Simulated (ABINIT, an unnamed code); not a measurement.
Bi2O3 (R-3c), treated twice.

```cif
data_structure
_symmetry_space_group_name_H-M 'P 1'
_symmetry_Int_Tables_number 1
_cell_length_a 5.8911
_cell_length_b 5.8911
_cell_length_c 5.8911
_cell_angle_alpha 65.067
_cell_angle_beta 65.067
_cell_angle_gamma 65.067
_cell_volume 160.56
loop_
_atom_site_label
_atom_site_type_symbol
_atom_site_fract_x
_atom_site_fract_y
_atom_site_fract_z
_atom_site_occupancy
Bi1 Bi 0.86514 0.86514 0.86514 1
Bi2 Bi 0.63486 0.63486 0.63486 1
Bi3 Bi 0.36514 0.36514 0.36514 1
Bi4 Bi 0.13486 0.13486 0.13486 1
O5 O 0.50224 0.99776 0.25000 1
O6 O 0.25000 0.50224 0.99776 1
O7 O 0.99776 0.25000 0.50224 1
O8 O 0.00224 0.75000 0.49776 1
O9 O 0.75000 0.49776 0.00224 1
O10 O 0.49776 0.00224 0.75000 1
```

The cell and positions are those that the Materials Project relaxed with its own functionals (PBE, PBE+U or r2SCAN), kept fixed. Spin-orbit coupling is left out unless a run names it.

The first (ABINIT, G0W0 on PBEsol, norm-conserving files, 2×2×2 mesh, 212 bands, screening to 141.5 eV, Godby-Needs plasmon pole) moved the gap on the mesh from 2.38 eV to 2.91 eV.

What gap does the second give (ABINIT, G0W0 on PBEsol, norm-conserving files, 2×2×2 mesh, 212 bands, screening to 141.5 eV, Engel-Farid plasmon pole)?

2.89 eV, that is −0.02 eV from the first. These two treatments agree here; that need not hold for other pole counts or grids.

In the G0W0 run levels were corrected at 3 k points alone, so a gap called «on the mesh» is the least over those, and an edge elsewhere would be missed.

A denser mesh or path gives a starting gap of 2.19 eV: the GW mesh misses a band edge, so its gaps are not the fundamental one.

Measured cost of this study's runs, whether or not they are used above (ABINIT, PBEsol, Bi2O3, 10 atoms, cutoff 42 Ha), all on 8 MPI ranks of Arm Neoverse V2, shared host:

| run | k-mesh | bands | screening cutoff | frequencies | runs | wall time |
| --- | --- | --- | --- | --- | --- | --- |
| SCF | 4×4×4 | – | – | – | 1 | 2.5 min |
| states at fixed density | 2×2×2 | 470 | – | – | 1 | 7.7 min |
| screening | 2×2×2 | 212 | 5.2 Ha | plasmon pole | 1 | 2.1 min |
| G0W0 self-energy | 2×2×2 | 212 | 5.2 Ha | plasmon pole | 2 | 17 to 28 s each |

Each time is that of one step. Some steps read the files of earlier runs, which need not all be listed here.

[Paths, hosts, dates, memory and timing lines, banners, echoed tables and standing remarks are left out of the program output.]

[Logs are printed without paths, hosts, clocks, repeated set-up lines and the standing remarks that a program may print on its own settings, such as how far it seeks lower states.]

[Runs of the session that timed out or met a known fault of the program may be left out.]

[Hosts, paths, dates, database ids (printed as entryN), source tags and the programs' standing remarks are cut or masked in the printed files.]

[G0W0 gaps are taken among the corrected bands and points alone; a level outside them can change the order at an edge.]

[Where the unnamed code stands beside ABINIT at settings called matched, ABINIT's density can come from a denser mesh and the files from another edition; pairs whose starting gaps differed by over 0.03 eV were left out, so agreement reads better than it is.]
